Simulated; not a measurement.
# BaBi3 (Pm-3m): converging λ and the resistivity

Wanted: the sensitivity of the electron–phonon results for BaBi3 (Pm-3m) to each numerical setting, wrong inputs included.

Calculated with an electronic-structure code; DFT PBEsol, scalar-relativistic, plane waves, PAW.

## Step 1: Set-up

The structure is cubic, space group Pm-3m (No. 221). The conventional cell has a = 5.152 Å, b = 5.152 Å, c = 5.152 Å, α = 90.00°, β = 90.00°, γ = 90.00°. Ba has 12 Bi at 3.64 Å nearest. Bi has 8 Bi at 3.64 Å and 4 Ba at 3.64 Å nearest. Farther neighbours are not listed.

Structure file:

```cif
data_structure
_symmetry_space_group_name_H-M 'P 1'
_symmetry_Int_Tables_number 1
_cell_length_a 5.1524
_cell_length_b 5.1524
_cell_length_c 5.1524
_cell_angle_alpha 90.000
_cell_angle_beta 90.000
_cell_angle_gamma 90.000
_cell_volume 136.78
loop_
_atom_site_label
_atom_site_type_symbol
_atom_site_fract_x
_atom_site_fract_y
_atom_site_fract_z
_atom_site_occupancy
Ba1 Ba 0.00000 0.00000 0.00000 1
Bi2 Bi 0.00000 0.50000 0.50000 1
Bi3 Bi 0.50000 0.00000 0.50000 1
Bi4 Bi 0.50000 0.50000 0.00000 1
```

## Step 2: Relaxation

Lattice constant and positions set the bands and the force constants, so the cell is relaxed first.

input.yaml

```yaml
crystal:
  lattice:
    - [5.15243152, 0.0, 0.0]
    - [0.0, 5.15243152, 0.0]
    - [0.0, 0.0, 5.15243152]
  atoms:
    - { symbol: Ba, position: [0.0, 0.0, 0.0] }
    - { symbol: Bi, position: [0.0, 0.5, 0.5] }
    - { symbol: Bi, position: [0.5, 0.0, 0.5] }
    - { symbol: Bi, position: [0.5, 0.5, 0.0] }
kpoints:
  mp_grid: { grid: [6, 6, 6] }
hamiltonian:
  xc: pbesol
scf:
  occupations: { method: gaussian, width: 0.1 }
output:
  forces: true
  stress: true
  eigenvalues: true
relax:
  adjacent_minimum: "off"
  f_tol: 0.005
  max_steps: 80
  cell: { stress_tol: 0.05 }
```

On the command line:

```sh
$ dft run input.yaml --threads 8 --pin off --max-ram 16384MiB --backend cpu --events-out ev --progress --plain --runs-dir out
```

Numbers of over 12 decimals in the logs are rounded to 6 here.

The program printed:

```text
[the first part of the log is left out]
  E_aug_tail   = -0.001375  (compensation charges beyond the density's cutoff)
  E_ewald      = -4998.694515
  E_core_change = 0.420690  (= ΣΔE_core)
  E_smearing   = -0.009409  (= −TS)
  E_closure    = -0.000000  (closes the sum)
  Σ components = -42590.805457   (vs F -42590.805457, Δ=0.00e0)
--- Forces (eV/Å), atoms counted from 1 ---
  atom   1  Ba     0.00000000     0.00000000     0.00000000
  atom   2  Bi    -0.00000000    -0.00000000     0.00000000
  atom   3  Bi    -0.00000000     0.00000000    -0.00000000
  atom   4  Bi    -0.00000000     0.00000000     0.00000000
  max |Σ_I F_I| component: 9.15e-29 eV/Å
--- Stress (GPa, compression-positive) ---
       -0.029521      -0.000000       0.000000
        0.000000      -0.029521      -0.000000
        0.000000      -0.000000      -0.029521
  P = ⅓ Tr σ = -0.0295 GPa (-0.295 kbar)
--- Band table (eV; the first three rows and the last of 20) ---
  k-point 0: bands = ["-16.3460", "-11.4544", "-11.4544", "-11.4544", "-11.4509", "-11.3531", "-11.3531", "-11.3437", "-11.3437", "-11.3324", "-11.3324", "-11.3324", "-11.2673", "-11.2673", "-11.2673", "-11.2444", "-1.7003", "-1.7003", "-1.7003", "-1.2212", "1.7399", "1.7399", "8.1830", "8.1830", "8.1830", "11.4928", "11.4928", "11.4928", "13.0285", "13.0285", "13.5983", "13.7681", "13.7681"]
  k-point 1: bands = ["-16.3443", "-11.4531", "-11.4453", "-11.4426", "-11.4426", "-11.3564", "-11.3501", "-11.3457", "-11.3402", "-11.3337", "-11.3332", "-11.3332", "-11.2799", "-11.2799", "-11.2673", "-11.2502", "-1.9454", "-1.6879", "-1.6879", "-0.8718", "1.5439", "1.7668", "8.2233", "8.2233", "8.3927", "10.5918", "11.0757", "11.0757", "12.9615", "13.7087", "13.8201", "13.9529", "13.9529"]
  k-point 2: bands = ["-16.3410", "-11.4504", "-11.4312", "-11.4102", "-11.4102", "-11.3693", "-11.3478", "-11.3462", "-11.3364", "-11.3364", "-11.3363", "-11.3260", "-11.3123", "-11.3123", "-11.2672", "-11.2652", "-2.2045", "-1.6630", "-1.6630", "-0.2844", "1.0341", "1.8224", "8.2880", "8.2880", "9.0274", "9.6876", "10.6303", "10.6303", "11.7240", "13.2453", "13.2453", "13.9366", "14.0769"]
  k-point 19: bands = ["-16.3353", "-11.4167", "-11.4167", "-11.4167", "-11.3871", "-11.3871", "-11.3871", "-11.3678", "-11.3477", "-11.3477", "-11.3477", "-11.3167", "-11.3167", "-11.2599", "-11.2599", "-11.2599", "-1.8158", "-1.8158", "-1.8158", "0.6873", "0.6873", "0.6873", "6.3075", "8.2769", "8.2769", "8.2769", "14.0598", "14.3055", "14.3055", "14.3055", "14.6506", "14.6506", "15.0986"]
--- Relaxed structure (3 steps of the walk, 3 accepted, 1 SCFs on fresh bases) ---
  F+E_penalty+E_count = -42590.80545682 eV   max|allowed force component| = 6.350e-29 eV/Å   (the final SCF, on the basis selected at the relaxed cell)
  cell:  # Å, volume = 129.1697 Å³
    - [5.054989, 0, 0]
    - [0, 5.054989, 0.0]
    - [0.0, 0.0, 5.054989]
  atoms:
    - { symbol: Ba, position: [0, 0, 0] }
    - { symbol: Bi, position: [0, 0.500000, 0.500000] }
    - { symbol: Bi, position: [0.500000, 0, 0.500000] }
    - { symbol: Bi, position: [0.500000, 0.500000, 0] }
```

The job ended after 3.8 s (8 threads of Arm Neoverse V1, shared host; peak memory 0.51 GiB; 27 s of CPU time).

The steps of the relaxation:

| step | energy less that of the first step (eV) | largest force component (eV/Å) | pressure (GPa) | volume (Å³) |
| --- | --- | --- | --- | --- |
| 1 | 0.0000 | 0.0000 | -2.31 | 136.78 |
| 2 | -0.0587 | 0.0000 | 0.31 | 128.23 |
| 3 | -0.0594 | 0.0000 | -0.03 | 129.17 |
| 4 | -0.0584 | 0.0000 | -0.03 | 129.17 |

The log counts 1 steps on a newly chosen plane-wave basis, not all of them marked here; energy and pressure can jump at such steps.

| conventional cell, symmetrised | before | after | change |
| --- | --- | --- | --- |
| a (Å) | 5.152 | 5.055 | -1.9 % |
| b (Å) | 5.152 | 5.055 | -1.9 % |
| c (Å) | 5.152 | 5.055 | -1.9 % |
| volume (Å³/atom) | 34.20 | 32.29 | -5.6 % |

Final coordinates:

```xyz
4
Lattice="5.0550 0.0000 0.0000 0.0000 5.0550 0.0000 0.0000 0.0000 5.0550" Properties=species:S:1:pos:R:3 pbc="T T T"
Ba    0.0000    0.0000    0.0000
Bi    0.0000    2.5275    2.5275
Bi    2.5275    0.0000    2.5275
Bi    2.5275    2.5275    0.0000
```

This step gave:

| Property | Result |
| --- | --- |
| pressure | -0.02952 GPa |
| volume per atom | 32.29 Å³ |
| metallic on mesh | yes |
| gap on the k-mesh | 0 eV |

The largest force is now zero by symmetry and the largest stress component 0.030 GPa, small enough for phonons.

## Step 3: Electron–phonon run: k mesh 4×4×4

With the meshes rounded to whole divisions, this variant falls on the middle rung's own settings.

input.yaml

```yaml
crystal:
  lattice:
    - [5.0549891702, 0.0, 0.0]
    - [0.0, 5.0549891702, 0.0]
    - [0.0, 0.0, 5.0549891702]
  atoms:
    - { symbol: Ba, position: [0.0, 0.0, 0.0] }
    - { symbol: Bi, position: [0.0, 0.5, 0.5] }
    - { symbol: Bi, position: [0.5, 0.0, 0.5] }
    - { symbol: Bi, position: [0.5, 0.5, 0.0] }
kpoints:
  mp_grid: { grid: [4, 4, 4] }
hamiltonian:
  xc: pbesol
scf:
  occupations: { method: methfessel_paxton, width: 0.2 }
output:
  eigenvalues: true
phonons:
  method: dfpt
  qmesh: [2, 2, 2]
  temperatures: { t_max: 1000, t_step: 50 }
  qpath:
    path:
      - [[0.0, 0.0, 0.0], [0.0, 0.5, 0.0], [0.5, 0.5, 0.0], [0.0, 0.0, 0.0], [0.5, 0.5, 0.5], [0.0, 0.5, 0.0]]
      - [[0.5, 0.5, 0.5], [0.5, 0.5, 0.0]]
    npoints: 10
  electrical_resistivity:
    mesh: [8, 8, 8]
    temperatures: [20.0, 50.0, 80.0, 100.0, 150.0, 200.0, 273.0, 300.0, 400.0, 500.0, 600.0, 800.0]
  superconductivity: { mesh: [8, 8, 8], eliashberg_equations: false }
  electron_occupations: "off"
```

The program printed:

```text
[...]
Crystal: 4 atoms, lattice volume = 129.170 Å³
Basis set: ecut = 420 eV, 2517 PW (Γ), exchange–correlation on 72×72×72 points (8 copies of the dense FFT grid, shifted against one another)
Bands: 33, of which v1, the nominal top of the filled ones, is band 28 counted from 1 (27 counted from 0)
Symmetry: 48 space group operations
k-points: 10 of 64
[...]
SCF iter   1: F=—  HF=-42590.912306 eV  |F-HF|=—  |Δ(HF+E_count)|=         —  Δρ=2.14e-3  dr2=1.02e-2  ethr=1.77e-3  ⟨swp⟩=8.2  Hψ=1580  notcnv=0
[...]
SCF iter   8: F=-42590.907939 eV  HF=-42590.907939 eV  |F-HF|=2.18e-11  |Δ(HF+E_count)|=  1.82e-10  S|Δr|=    0.00e0  Δρ=6.95e-8  dr2=8.65e-12  ethr=1.00e-12  ⟨swp⟩=10.2  Hψ=2072  notcnv=0
SCF 1 converged in 8 iterations: F = -42590.907939 eV  dr2 = 8.65e-12
[...]
phonons: the bands overlap, so this run is a metal and interpolates without the dipole-dipole term. If the crystal is really an insulator or semiconductor, its LO-TO splitting is missing
NSCF: frozen V_eff on 10 k-points
[...]
DFPT response loops at q = (0, 0, 0) (fractional): preconditioner auto → Kerker (q_TF=auto, 2.366 Å⁻¹) (partly filled bands, converged f_vac=0.000); β = 1.00, the filter's whole step (`scf.mixing.beta` (0.50) is not read by the response loops under this deck's `scf.mixing.preconditioner`; to damp them name `kerker` or `kerker_dos`, under which they read `scf.mixing.beta`, and type it under 1.00, their step now; both keys bind the ground state too); Broyden in place of MSR1
[...]
SCF iter   1: F=—  HF=-42590.912306 eV  |F-HF|=—  |Δ(HF+E_count)|=         —  Δρ=2.14e-3  dr2=1.02e-2  ethr=1.77e-3  ⟨swp⟩=8.2  Hψ=1580  notcnv=0
[...]
SCF iter   8: F=-42590.907939 eV  HF=-42590.907939 eV  |F-HF|=1.46e-11  |Δ(HF+E_count)|=  2.11e-10  S|Δr|=    0.00e0  Δρ=6.93e-8  dr2=8.54e-12  ethr=1.00e-12  ⟨swp⟩=4.0  Hψ=1058  notcnv=0
SCF 2 converged in 8 iterations: F = -42590.907939 eV  dr2 = 8.54e-12
[...]
SCF converged after 8 iterations
Stability not checked: this state was not tested for a lower state beside it, because cold or Methfessel-Paxton smearing, or corrected tetrahedra, fill the levels in a way that the test cannot read (fill_not_monotonic; see scf.lower_state_search)
Free energy (F): -42590.907939 eV
[...]
Internal energy: -42590.902808 eV  (E = F + TS)
E sigma→0 (E₀):  -42590.906656 eV
Entropy (-TS):   -0.005131 eV (-1.283 meV/atom)
Fermi energy:    11.244955 eV
[...]
--- Band table (eV; the first three rows and the last of 10) ---
  k-point 0: bands = [... 24 lower, 8.1818, 11.5010, 11.5010, 11.5010, 13.0376, 13.0376, 13.5934, 13.7746, ... 1 higher]
  k-point 1: bands = [... 24 lower, 8.6599, 10.0879, 10.8187, 10.8187, 12.4196, 13.5873, 13.5873, 13.7856, ... 1 higher]
  k-point 2: bands = [... 24 lower, 9.3699, 9.7288, 10.5188, 10.5188, 10.7272, 12.9071, 12.9071, 14.0106, ... 1 higher]
  k-point 9: bands = [... 24 lower, 8.2835, 8.2835, 14.0682, 14.3155, 14.3155, 14.3155, 14.6435, 14.6435, ... 1 higher]
--- Phonons (Γ-DFPT): 3 representative perturbations + reference (Σ response iterations 12) ---
  ASR residual: 9.056e-5 → 0.000e0 eV/Å²; symmetrization residual: 1.470e-7 eV/Å²
  ASR residual per site (eV/Å²): 2.76e-5 9.06e-5 9.06e-5 9.06e-5
  Γ frequencies (cm⁻¹): 0.00 0.00 0.00 40.08 40.08 40.08 71.67 71.67 71.67 111.75 111.75 111.75
--- Phonons (arbitrary-q DFPT): 4 irreducible q on the 2×2×2 mesh ---
  q = [0.0000, 0.0000, 0.0000] (star 1, of the zone-centre solve; hermiticity 6.08e-8, symmetrization 9.06e-12): -0.00 0.00 0.00 40.08 40.08 40.08 71.67 71.67 71.67 111.75 111.75 111.75
  q = [0.0000, 0.0000, -0.5000] (star 3, 7 solved perturbations in 171 linear systems a pass and spin channel, the states on 27 of 64 k-point pairs; hermiticity 6.44e-8, symmetrization 3.46e-12): 32.78 32.78 39.24 50.62 50.62 66.16 66.16 72.67 73.16 84.55 105.97 105.97
[...]
sum rule: each row above includes the acoustic sum rule's correction from the zone centre's row sums; it moved no ω² by more than (0.34 cm⁻¹)²
  mesh force constants: q→R imaginary residual 2.06e-17; ASR residual 9.056e-5 → 0.000e0 eV/Å²; symmetrization residual 5.329e-15 eV/Å²
  interpolated dispersion: 62 rows × 12 modes
  density of states and harmonic sums: on the 12×12×12 q-mesh, interpolated from the force constants of a 2×2×2 supercell (no non-analytic term)
  largest difference from the sums on the solved wave vectors: F 1.07e-1 eV, S 1.40e-4 and C_V 3.22e-5 eV/K
  zero-point energy: 0.048102 eV/cell   skipped modes (ω ≤ 0): 3   left out of the sums: 1.45e-4 of the cell's modes: C_V's classical limit lies that fraction below 3 k_B per atom; for a crystal, a wire or a layer, F and S can be off by more, and a phonons.interpolated_qmesh denser along its periods is the remedy for the sampling
--- Electrical resistivity: potentials and phonons of a 2×2×2 supercell ---
  scattering by harmonic phonons alone, with no dipole-dipole term; scattering by other electrons, impurities, surfaces and spin disorder is left out, and so is spin–orbit coupling
  the resistivity is that of a variational response, whose dependence on the energy is improved iteratively
  at the Fermi level of each mesh (of a tensor a third of its trace):
           mesh   spin    states/(eV spin)  plasma energy (eV)         λ      λ_tr    ħω_log (meV)
          8×8×8                     1.0466              6.0721    1.1502    1.2239           4.001
          4×4×4                     0.9312              5.0313    1.0082    1.0851           4.189
  resistivity on the deck's mesh, µΩ·cm:
     T (K)       trace/3  mesh converged            xx            yy            zz    lowest order   relaxation time
     20.00      1.2969e0              no      1.2969e0      1.2969e0      1.2969e0        1.5529e0          1.1920e0
     50.00      5.4759e0              no      5.4759e0      5.4759e0      5.4759e0        5.9036e0          5.0181e0
     80.00      9.5554e0              no      9.5554e0      9.5554e0      9.5554e0        1.0181e1          8.7761e0
    100.00      1.2206e1              no      1.2206e1      1.2206e1      1.2206e1        1.2978e1          1.1219e1
    150.00      1.8744e1              no      1.8744e1      1.8744e1      1.8744e1        1.9900e1          1.7242e1
    200.00      2.5249e1              no      2.5249e1      2.5249e1      2.5249e1        2.6800e1          2.3236e1
    273.00      3.4771e1              no      3.4771e1      3.4771e1      3.4771e1        3.6912e1          3.2011e1
    300.00      3.8305e1              no      3.8305e1      3.8305e1      3.8305e1        4.0669e1          3.5270e1
    400.00      5.1459e1              no      5.1459e1      5.1459e1      5.1459e1        5.4650e1          4.7399e1
    500.00      6.4694e1              no      6.4694e1      6.4694e1      6.4694e1        6.8714e1          5.9609e1
    600.00      7.7994e1              no      7.7994e1      7.7994e1      7.7994e1        8.2842e1          7.1880e1
    800.00      1.0478e2              no      1.0478e2      1.0478e2      1.0478e2        1.1131e2          9.6631e1
  mean free path at 20 K (of a tensor a third of its trace): 130 nm by what each carries, 103 by the Fermi surface alone
  Hall coefficient in a weak field at 20 K (a third of the trace): 2.531e-10 m³/C (how far it moves between the two finest meshes is not known); by each state's relaxation time: 2.491e-10 m³/C; by a constant relaxation time: 1.496e-10 m³/C
[...]
the resistivity times a path that all electrons share, by the Fermi surface of the deck's mesh alone (a third of the trace): 1.340e-15 Ω·m²
  not converged in the mesh (λ; λ_tr; the resistivity at 20 K by 25.23 %; the resistivity at 50 K by 27.87 %; the resistivity at 80 K by 30.70 %; the resistivity at 100 K by 32.17 %; the resistivity at 150 K by 34.53 %; the resistivity at 200 K by 35.74 %; the resistivity at 273 K by 36.49 %; the resistivity at 300 K by 36.60 %; the resistivity at 400 K by 36.58 %; the resistivity at 500 K by 36.20 %; the resistivity [...]
  vibrations of 8 cells: unjudged by the run; compare a larger repeat
  the changes of the potential over all sites missed a rigid shift's by 0.00 % (the site terms' by 0.04 %)
  between the force constants' wavevectors the phonons are obtained by Fourier interpolation alone: phonons.electron_occupations is off
--- Superconductivity: potentials and phonons of a 2×2×2 supercell ---
  pairing by harmonic phonons, in the closed forms alone; spin fluctuations are left out, and so is spin–orbit coupling
           mesh         λ    ħω_log (meV)  μ* declared at (meV)
          8×8×8    1.1502           4.001                5.773
          4×4×4    1.0082           4.189                6.017
  λ by the species' shares of the modes' patterns: Ba 0.1282, Bi 1.0220
  transition temperature on the deck's mesh (K), isotropic and anisotropic, restricted to the Fermi surface (FSR) and over the full bandwidth (FBW), and the last with the density of states resolved in a narrower window:
        μ*   McMillan   Allen–Dynes      iso. FSR      iso. FBW    aniso. FSR    aniso. FBW  narrow window
      0.08      4.257         4.699             -             -             -             -              -
      0.10      3.940         4.309             -             -             -             -              -
      0.12      3.627         3.934             -             -             -             -              -
      0.13      3.472         3.752             -             -             -             -              -
      0.14      3.318         3.574             -             -             -             -              -
      0.16      3.014         3.227             -             -             -             -              -
      0.20      2.427         2.574             -             -             -             -              -
  not judged without the Eliashberg equations: between neighbouring meshes, the two finest first, λ moves by 12.35 %
  vibrations of 8 cells: unjudged by the run; compare a larger repeat
[...]
```

Run time: 72 s. Hardware: 8 threads; peak memory 1.4 GiB; 8.4 min of CPU time.

Reading the cycles: dr2 is the Hartree energy of the density residual (eV), the measure of convergence; HF is the Harris–Foulkes estimate of the energy, which meets the free energy F at convergence.

Numbers from this step:

| Quantity | Value |
| --- | --- |
| zero point energy | 0.04810 eV/cell |
| share of imaginary modes in the plain interpolation between solved wavevectors | 0 |
| highest frequency, solved or plainly interpolated | 113.4 cm⁻¹ |
| Debye temperature (second moment) | 131 K |
| resistivity at 300 K | 38.31 μΩ cm |
| coupling constant λ | 1.15 |
| density of states at the Fermi level | 1.047 states/eV a spin and cell |
| log mean phonon energy ħω_log | 4.001 meV |
| transport coupling constant λ_tr | 1.224, 1.224, 1.224 (xx, yy, zz) |
| Drude plasma energy | 6.072, 6.072, 6.072 eV (xx, yy, zz) |
| resistivity times mean free path | 13.4, 13.4, 13.4 × 10⁻¹⁶ Ω m² (xx, yy, zz) |
| second-moment phonon energy ħω₂ | 5.773 meV |

Solved on the 2×2×2 mesh alone; all other wavevectors are interpolated. Phonon branches along the path, in cm⁻¹:

| point | branch 1 | branch 2 | branch 3 | branch 4 | branch 9 | branch 10 | branch 11 | branch 12 |
| --- | --- | --- | --- | --- | --- | --- | --- | --- |
| Γ | 0 | 0 | 0 | 40 | 72 | 112 | 112 | 112 |
| halfway | 24 | 24 | 33 | 43 | 72 | 102 | 109 | 109 |
| X | 33 | 33 | 39 | 51 | 73 | 85 | 106 | 106 |
| halfway | 17 | 41 | 48 | 52 | 71 | 98 | 102 | 109 |
| M | 9 | 46 | 46 | 48 | 69 | 84 | 112 | 112 |
| halfway | 16 | 33 | 38 | 47 | 71 | 101 | 103 | 110 |
| Γ | 0 | 0 | 0 | 40 | 72 | 112 | 112 | 112 |
| halfway | 25 | 25 | 40 | 40 | 70 | 94 | 109 | 109 |
| R | 24 | 24 | 37 | 37 | 74 | 113 | 113 | 113 |
| halfway | 22 | 32 | 40 | 45 | 70 | 102 | 107 | 109 |
| X | 33 | 33 | 39 | 51 | 73 | 85 | 106 | 106 |
| jump to R | 24 | 24 | 37 | 37 | 74 | 113 | 113 | 113 |
| halfway | 18 | 35 | 41 | 41 | 69 | 103 | 112 | 112 |
| M | 9 | 46 | 46 | 48 | 69 | 84 | 112 | 112 |

The Eliashberg function α²F has structure finer than the step of the table below, so its rows give means over 0.5 meV, whole bins alone (the curve runs from 0.055 to 14.0 meV). Peaks (meV: height): α²F 2.58: 0.435, 5.00: 0.662, 7.30: 0.304, 8.51: 1.29, 12.03: 0.247, 13.56: 0.485; α²F tr 2.58: 0.471, 5.00: 0.769, 7.30: 0.352, 8.51: 1.24, 12.03: 0.206, 13.56: 0.436.

Eliashberg function α²F against phonon energy; means over each step:

| phonon energy (meV) | α²F | α²F tr |
| --- | --- | --- |
| 0.5 | 4.4e-5 | 1.8e-5 |
| 1.0 | 0.00714 | 0.00646 |
| 1.5 | 0.147 | 0.142 |
| 2.0 | 0.278 | 0.295 |
| 2.5 | 0.409 | 0.444 |
| 3.0 | 0.184 | 0.187 |
| 3.5 | 0.121 | 0.124 |
| 4.0 | 0.210 | 0.227 |
| 4.5 | 0.194 | 0.225 |
| 5.0 | 0.551 | 0.643 |
| 5.5 | 0.478 | 0.558 |
| 6.0 | 0.276 | 0.320 |
| 6.5 | 0.166 | 0.198 |
| 7.0 | 0.237 | 0.289 |
| 7.5 | 0.249 | 0.285 |
| 8.0 | 0.160 | 0.190 |
| 8.5 | 0.842 | 0.813 |
| 9.0 | 0.259 | 0.219 |
| 9.5 | 0 | 0 |
| 10.0 | 0 | 0 |
| 10.5 | 6.4e-4 | 6.5e-4 |
| 11.0 | 0.00881 | 0.00840 |
| 11.5 | 0.0433 | 0.0385 |
| 12.0 | 0.180 | 0.149 |
| 12.5 | 0.0981 | 0.0787 |
| 13.0 | 0.175 | 0.145 |
| 13.5 | 0.318 | 0.283 |

Resistivity, by row:

| T (K) | ρ_xx (μΩ cm) | ρ_yy | ρ_zz | ρ by Ziman's lowest order, mean | ρ by relaxation times, mean | within 2 % of the coarser mesh |
| --- | --- | --- | --- | --- | --- | --- |
| 20 | 1.297 | 1.297 | 1.297 | 1.553 | 1.192 | no |
| 50 | 5.476 | 5.476 | 5.476 | 5.904 | 5.018 | no |
| 80 | 9.555 | 9.555 | 9.555 | 10.18 | 8.776 | no |
| 100 | 12.21 | 12.21 | 12.21 | 12.98 | 11.22 | no |
| 150 | 18.74 | 18.74 | 18.74 | 19.9 | 17.24 | no |
| 200 | 25.25 | 25.25 | 25.25 | 26.8 | 23.24 | no |
| 273 | 34.77 | 34.77 | 34.77 | 36.91 | 32.01 | no |
| 300 | 38.31 | 38.31 | 38.31 | 40.67 | 35.27 | no |
| 400 | 51.46 | 51.46 | 51.46 | 54.65 | 47.4 | no |
| 500 | 64.69 | 64.69 | 64.69 | 68.71 | 59.61 | no |
| 600 | 77.99 | 77.99 | 77.99 | 82.84 | 71.88 | no |
| 800 | 104.8 | 104.8 | 104.8 | 111.3 | 96.63 | no |

(Part 1 of 7 ends here.)

[Logs are printed without paths, hosts, clocks, repeated set-up lines and the standing remarks that a program may print on its own settings, such as how far it seeks lower states.]

[Hosts, paths, dates, database ids (printed as entryN), source tags and the programs' standing remarks are cut or masked in the printed files.]
